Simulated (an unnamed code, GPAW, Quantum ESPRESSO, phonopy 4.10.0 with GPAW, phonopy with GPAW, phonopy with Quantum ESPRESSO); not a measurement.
# Li2O (Fm-3m): converging finite-displacement phonons, part 2 of 2

Aim: how the phonons of Li2O (Fm-3m) from displaced cells move with one setting.

Quantum ESPRESSO 7.5; DFT PBE, scalar-relativistic, plane waves, JTH PAW pseudopotentials (first level; the others are named where they enter).

So far, highest optical zone-centre mode (no LO-TO term) (cm⁻¹): step 5 (from forces to phonons, Quantum ESPRESSO PBE (own cell)) 522; step 8 (from forces to phonons, basis sz(dzp), PBE, phonopy 4.10.0 with GPAW) 643.

## (9) Side by side: Quantum ESPRESSO PBE JTH PAW 50 (own cell) and GPAW PBE sz(dzp)

Both runs label their modes, so like is set beside like.

Worked out from the results:

- root-mean-square difference: 85.29 cm⁻¹
- largest difference: 120.5 cm⁻¹

Optical modes, paired by symmetry label. Frequencies side by side, by row:

| q (reciprocal lattice) | mode | Quantum ESPRESSO PBE JTH PAW 50 (own cell) (cm⁻¹) | GPAW PBE sz(dzp) (cm⁻¹) |
| --- | --- | --- | --- |
| 0 0 0 | 4 | 430.8 | 434.7 |
| 0 0 0 | 5 | 430.8 | 434.7 |
| 0 0 0 | 6 | 430.8 | 434.7 |
| 0 0 0 | 7 | 522.1 | 642.6 |
| 0 0 0 | 8 | 522.1 | 642.6 |
| 0 0 0 | 9 | 522.1 | 642.6 |

The largest difference on the solved modes is 120.5 cm⁻¹, 23 % of the first level's highest frequency, on a mode that goes from 522 to 643 cm⁻¹.

## (10) Forces on displaced atoms, basis szp(dzp)

Atomic orbitals (szp(dzp)) on a grid make a smaller and less complete basis than plane waves.

This step: DFT PBE, scalar-relativistic, numerical atomic orbitals (szp(dzp)), GPAW PAW setups (GPAW 26.7.0).

forces.py reads:

```python
import os
import numpy as np
from ase.io import read, write
from gpaw import GPAW, FermiDirac
from glob import glob
from ase.parallel import parprint, world

def calculator(label):
    return GPAW(mode='lcao', basis='szp(dzp)', h=0.14, xc='PBE', kpts={'size': (8, 8, 8), 'gamma': True},
                occupations=FermiDirac(0.01), convergence={'density': 1e-7}, maxiter=200, txt=label + '.txt')

forces = []
for name in sorted(glob('POSCAR-*')):
    atoms = read(name, format='vasp')
    atoms.calc = calculator(name.replace('POSCAR', 'disp'))
    forces.append(atoms.get_forces())
    parprint(name, 'energy', round(atoms.get_potential_energy(), 6), 'eV  largest force', round(float(abs(forces[-1]).max()), 5), 'eV/A', flush=True)
if world.rank == 0:
    np.save('forces.npy', np.array(forces))
```

POSCAR reads:

```
Li O 
 1.0000000000000000
    -2.3177490999999999    0.0000000000000000    2.3177490999999999
     0.0000000000000000    2.3177490999999999    2.3177490999999999
    -2.3177490999999999    2.3177490999999999    0.0000000000000000
 Li  O  
   2   1
Direct
  0.7500000000000000  0.7500000000000000  0.7500000000000000
  0.2500000000000000  0.2500000000000000  0.2500000000000000
 -0.0000000000000000  0.0000000000000000 -0.0000000000000000
```

displace.py reads:

```python
import phonopy
from phonopy.interface.calculator import read_crystal_structure, write_supercells_with_displacements

cell, info = read_crystal_structure('POSCAR', interface_mode='vasp')
ph = phonopy.Phonopy(cell, supercell_matrix=[1, 1, 1], primitive_matrix='P')
ph.generate_displacements(distance=0.02)
write_supercells_with_displacements('vasp', ph.supercell, ph.supercells_with_displacements)
ph.save('phonopy_disp.yaml')
print(len(ph.supercells_with_displacements), 'displaced supercells of', len(ph.supercell), 'atoms')
```

Run with:

```
> python displace.py
> mpirun -n 2 gpaw python forces.py
```

The log of the run:

```text
POSCAR-001 energy -13.637784 eV  largest force 0.08216 eV/A
POSCAR-002 energy -13.639029 eV  largest force 0.0752 eV/A
```

The largest force components lie between 0.075 and 0.082 eV/Å. The forces don't sum to zero: up to 0.020 eV/Å is left over, a ripple of the grid that the frequencies inherit.

## (11) Force constants by phonopy, basis szp(dzp)

phonons.py reads:

```python
import numpy as np
import phonopy

ph = phonopy.load('phonopy_disp.yaml', produce_fc=False, is_nac=False)
f = np.load('forces.npy')
ph.forces = f - f.mean(axis=1, keepdims=True)
ph.produce_force_constants()
ph.symmetrize_force_constants()
ph.run_qpoints([[0, 0, 0]])
print('THz', np.round(ph.qpoints.frequencies[0], 3))
ph.set_irreps([0, 0, 0], degeneracy_tolerance=0.05)
ph.show_irreps()
```

Run with:

```
> python phonons.py
```

The log of the run:

```text
THz [ 0.     0.     0.    14.189 14.189 14.189 16.928 16.928 16.928]

-------------------------------
  Irreducible representations
-------------------------------
q-point: [0. 0. 0.]
Point group: m-3m
Point group at q-point: m-3m

Original rotation matrices:

     1         2         3         4         5         6
 --------  --------  --------  --------  --------  --------
  1  0  0  -1  0  0   1  1  1  -1 -1 -1   0  1  0   0 -1  0
  0  1  0   0 -1  0   0  0 -1   0  0  1   1  0  0  -1  0  0
  0  0  1   0  0 -1  -1  0  0   1  0  0  -1 -1 -1   1  1  1

     7         8         9        10        11        12
 --------  --------  --------  --------  --------  --------
[...]
13        14        15        16        17        18
 --------  --------  --------  --------  --------  --------
[...]
37        38        39        40        41        42
[...]
43        44        45        46        47        48
[...]
Transformation matrix:

-0.500  0.000 -0.500
 0.000  0.500  0.500
 0.500  0.500  0.000

[...]
C4        S4       C4^2       sgh       C2        sgd
[...]
C4^2       sgh       C2        sgd       C3        S6
[...]
C2        sgd       C3        S6        C4        S4
[...]
C3        S6        C2        sgd       C3        S6
[...]
C4        S4        C3        S6        C4        S4
[...]
C3        S6        C2        sgd       C3        S6
 --------  --------  --------  --------  --------  --------
[...]
C2        sgd       C3        S6        C4        S4
 --------  --------  --------  --------  --------  --------
[...]
0  0 -1   0  0  1   0  0 -1   0  0  1   0  0 -1   0  0  1
  0 -1  0   0  1  0  -1  0  0   1  0  0   0  1  0   0 -1  0

Character table:

  1 (  -0.000): T1u
    ( 3,   0.0) ( 3, 180.0) ( 1,   0.0) ( 1, 180.0) ( 1, 180.0) ( 1,   0.0)
    ( 1,   0.0) ( 1, 180.0) ( 1, 180.0) ( 1,   0.0) ( 1, 180.0) ( 1,   0.0)
    ( 1, 180.0) ( 1,   0.0) ( 1, 180.0) ( 1,   0.0) ( 0,   0.0) ( 0,   0.0)
[...]
4 (  14.189): T1u
[...]
7 (  16.928): T2g
[...]
( 0,   0.0) ( 0,   0.0) ( 1,   0.0) ( 1,   0.0) ( 0,   0.0) ( 0,   0.0)
    ( 1,   0.0) ( 1,   0.0) ( 0,   0.0) ( 0,   0.0) ( 1, 180.0) ( 1, 180.0)
```

The highest optical mode goes from 522 cm⁻¹ in the first run to 565 cm⁻¹ in the same cell.

## (12) The two compared: Quantum ESPRESSO PBE JTH PAW 50 (own cell) and GPAW PBE szp(dzp)

Worked out from the results:

| Item | Value |
| --- | --- |
| root-mean-square difference | 42.57 cm⁻¹ |
| largest difference | 42.59 cm⁻¹ |

Optical modes, paired by symmetry label. Frequencies side by side, by row:

| q (reciprocal lattice) | mode | Quantum ESPRESSO PBE JTH PAW 50 (own cell) (cm⁻¹) | GPAW PBE szp(dzp) (cm⁻¹) |
| --- | --- | --- | --- |
| 0 0 0 | 4 | 430.8 | 473.3 |
| 0 0 0 | 5 | 430.8 | 473.3 |
| 0 0 0 | 6 | 430.8 | 473.3 |
| 0 0 0 | 7 | 522.1 | 564.7 |
| 0 0 0 | 8 | 522.1 | 564.7 |
| 0 0 0 | 9 | 522.1 | 564.7 |

The largest difference on the solved modes is 42.6 cm⁻¹, 8.2 % of the first level's highest frequency, on a mode that goes from 522 to 565 cm⁻¹.

## (13) Forces on displaced atoms, basis dz(dzp)

Atomic orbitals (dz(dzp)) on a grid make a smaller and less complete basis than plane waves.

This step: DFT PBE, scalar-relativistic, numerical atomic orbitals (dz(dzp)), GPAW PAW setups (GPAW 26.7.0).

forces.py, as its differences from that of step 10:

```diff
@@ -8,3 +8,3 @@
 def calculator(label):
-    return GPAW(mode='lcao', basis='szp(dzp)', h=0.14, xc='PBE', kpts={'size': (8, 8, 8), 'gamma': True},
+    return GPAW(mode='lcao', basis='dz(dzp)', h=0.14, xc='PBE', kpts={'size': (8, 8, 8), 'gamma': True},
                 occupations=FermiDirac(0.01), convergence={'density': 1e-7}, maxiter=200, txt=label + '.txt')
```

POSCAR is that of step 10.

displace.py is that of step 10.

Run with:

```
> python displace.py
> mpirun -n 2 gpaw python forces.py
```

The log of the run:

```text
POSCAR-001 energy -13.238681 eV  largest force 0.08878 eV/A
POSCAR-002 energy -13.239988 eV  largest force 0.06934 eV/A
```

The largest force components lie between 0.069 and 0.089 eV/Å. The forces don't sum to zero: up to 0.018 eV/Å is left over, a ripple of the grid that the frequencies inherit.

## (14) Force constants by phonopy, basis dz(dzp)

phonons.py is that of step 11.

Run with:

```
> python phonons.py
```

The log of the run:

```text
THz [-0.     0.     0.    13.614 13.614 13.614 18.183 18.183 18.183]

-------------------------------
  Irreducible representations
-------------------------------
q-point: [0. 0. 0.]
Point group: m-3m
Point group at q-point: m-3m

Original rotation matrices:

     1         2         3         4         5         6
 --------  --------  --------  --------  --------  --------
  1  0  0  -1  0  0   1  1  1  -1 -1 -1   0  1  0   0 -1  0
  0  1  0   0 -1  0   0  0 -1   0  0  1   1  0  0  -1  0  0
  0  0  1   0  0 -1  -1  0  0   1  0  0  -1 -1 -1   1  1  1

     7         8         9        10        11        12
 --------  --------  --------  --------  --------  --------
[...]
13        14        15        16        17        18
 --------  --------  --------  --------  --------  --------
[...]
37        38        39        40        41        42
[...]
43        44        45        46        47        48
[...]
Transformation matrix:

-0.500  0.000 -0.500
 0.000  0.500  0.500
 0.500  0.500  0.000

[...]
C4        S4       C4^2       sgh       C2        sgd
[...]
C4^2       sgh       C2        sgd       C3        S6
[...]
C2        sgd       C3        S6        C4        S4
[...]
C3        S6        C2        sgd       C3        S6
[...]
C4        S4        C3        S6        C4        S4
[...]
C3        S6        C2        sgd       C3        S6
 --------  --------  --------  --------  --------  --------
[...]
C2        sgd       C3        S6        C4        S4
 --------  --------  --------  --------  --------  --------
[...]
0  0 -1   0  0  1   0  0 -1   0  0  1   0  0 -1   0  0  1
  0 -1  0   0  1  0  -1  0  0   1  0  0   0  1  0   0 -1  0

Character table:

  1 (  -0.000): T1u
    ( 3,   0.0) ( 3, 180.0) ( 1,   0.0) ( 1, 180.0) ( 1, 180.0) ( 1,   0.0)
    ( 1,   0.0) ( 1, 180.0) ( 1, 180.0) ( 1,   0.0) ( 1, 180.0) ( 1,   0.0)
    ( 1, 180.0) ( 1,   0.0) ( 1, 180.0) ( 1,   0.0) ( 0,   0.0) ( 0,   0.0)
[...]
4 (  13.614): T1u
[...]
7 (  18.183): T2g
[...]
( 0,   0.0) ( 0,   0.0) ( 1,   0.0) ( 1,   0.0) ( 0,   0.0) ( 0,   0.0)
    ( 1,   0.0) ( 1,   0.0) ( 0,   0.0) ( 0,   0.0) ( 1, 180.0) ( 1, 180.0)
```

The highest optical mode goes from 522 cm⁻¹ in the first run to 607 cm⁻¹ in the same cell.

## (15) The two compared: Quantum ESPRESSO PBE JTH PAW 50 (own cell) and GPAW PBE dz(dzp)

Numbers from this step:

| Quantity | Value |
| --- | --- |
| root-mean-square difference | 61.96 cm⁻¹ |
| largest difference | 84.45 cm⁻¹ |

Optical modes, paired by symmetry label. Frequencies side by side, by row:

| q (reciprocal lattice) | mode | Quantum ESPRESSO PBE JTH PAW 50 (own cell) (cm⁻¹) | GPAW PBE dz(dzp) (cm⁻¹) |
| --- | --- | --- | --- |
| 0 0 0 | 4 | 430.8 | 454.1 |
| 0 0 0 | 5 | 430.8 | 454.1 |
| 0 0 0 | 6 | 430.8 | 454.1 |
| 0 0 0 | 7 | 522.1 | 606.5 |
| 0 0 0 | 8 | 522.1 | 606.5 |
| 0 0 0 | 9 | 522.1 | 606.5 |

The largest difference on the solved modes is 84.5 cm⁻¹, 16 % of the first level's highest frequency, on a mode that goes from 522 to 607 cm⁻¹.

## (16) All levels side by side

Results are set side by side.

Optical modes at the zone centre, no LO-TO term. Levels:

| level | volume (Å³/atom) | highest (cm⁻¹) | median (cm⁻¹) | lowest optical (cm⁻¹) | imaginary modes |
| --- | --- | --- | --- | --- | --- |
| Quantum ESPRESSO PBE JTH PAW 50 (own cell) | 8.301 | 522.1 | 476.4 | 430.8 | 0 |
| GPAW PBE sz(dzp) | 8.301 | 642.6 | 538.7 | 434.7 | 0 |
| GPAW PBE szp(dzp) | 8.301 | 564.7 | 519 | 473.3 | 0 |
| GPAW PBE dz(dzp) | 8.301 | 606.5 | 530.3 | 454.1 | 0 |

The highest mode spans 522.1 to 642.6 cm⁻¹ over the rows.

## (17) Outcome

- space group after relaxation: Fm-3m
- highest and lowest optical mode, Quantum ESPRESSO PBE JTH PAW 50 (own cell): 522 and 431 cm⁻¹
- highest and lowest optical mode, GPAW PBE sz(dzp): 643 and 435 cm⁻¹
- highest and lowest optical mode, GPAW PBE szp(dzp): 565 and 473 cm⁻¹
- highest and lowest optical mode, GPAW PBE dz(dzp): 606 and 454 cm⁻¹
- highest optical zone-centre mode (no LO-TO term) (first level): 522.1 cm⁻¹

What this shows: No other member holds the modes within 5 cm⁻¹ of GPAW PBE sz(dzp); the nearest moves one by 36.1 cm⁻¹, so the series doesn't show convergence. Against the plane-wave reference GPAW PBE sz(dzp) misses by 16 % of its highest frequency (root mean square), an offset that the series doesn't resolve (program, basis, potentials); GPAW PBE szp(dzp) comes nearer, at 8.2 %. With Quantum ESPRESSO PBE the optical modes of Li2O at the zone centre run from 431 to 522 cm⁻¹, so it is stable at Γ. Without the LO-TO term the highest polar mode is the transverse one. No row of the table has an imaginary mode at the zone centre; other wavevectors were not solved. All members share one cell. These are harmonic frequencies at zero temperature: anharmonic shifts and linewidths and thermal expansion are left out.

[Host names and launcher messages were left out of these logs when they were recorded.]

[Logs are printed without paths, hosts, clocks, repeated set-up lines and the standing remarks that a program may print on its own settings, such as how far it seeks lower states.]

[Hosts, paths, dates, database ids (printed as entryN), source tags and the programs' standing remarks are cut or masked in the printed files.]
